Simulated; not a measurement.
# Calculated records

### LaTe (Fm-3m): relaxation for a chemical potential

It takes space group Fm-3m (No. 225, cubic). Conventional cell: a = 6.494 Å, b = 6.494 Å, c = 6.494 Å, α = 90.00°, β = 90.00°, γ = 90.00°. Nearest to La lie 6 Te at 3.25 Å. Nearest to Te lie 6 La at 3.25 Å. Farther neighbours and most contacts between anions are not listed.

```yaml
method: plane-wave PAW DFT, r2SCAN; relaxation of a reference phase for chemical potentials; PAW set soft_1
program: unnamed code
settings: cutoff 500 eV, 10×10×10 k-mesh, smearing width 0.05 eV, PAW set soft 1
cost: 1 run, 4.1 s in all on 4 threads of Arm Neoverse V2, shared host (the runs of this entry)
formation_energy_from_la_dhcp_and_te_trigonal_tellurium: -1.834 eV/atom
volume_per_atom_start_and_end: 34.24 and 34.24 Å³
cell_vectors_at_the_end_lengths: 4.592, 4.592, 4.592 Å
```

The energy per atom is on the program's own zero and has a meaning only in differences between runs alike.

[Logs are printed without paths, hosts, clocks, repeated set-up lines and the standing remarks that a program may print on its own settings, such as how far it seeks lower states.]

[Hosts, paths, dates, database ids (printed as entryN), source tags and the programs' standing remarks are cut or masked in the printed files.]
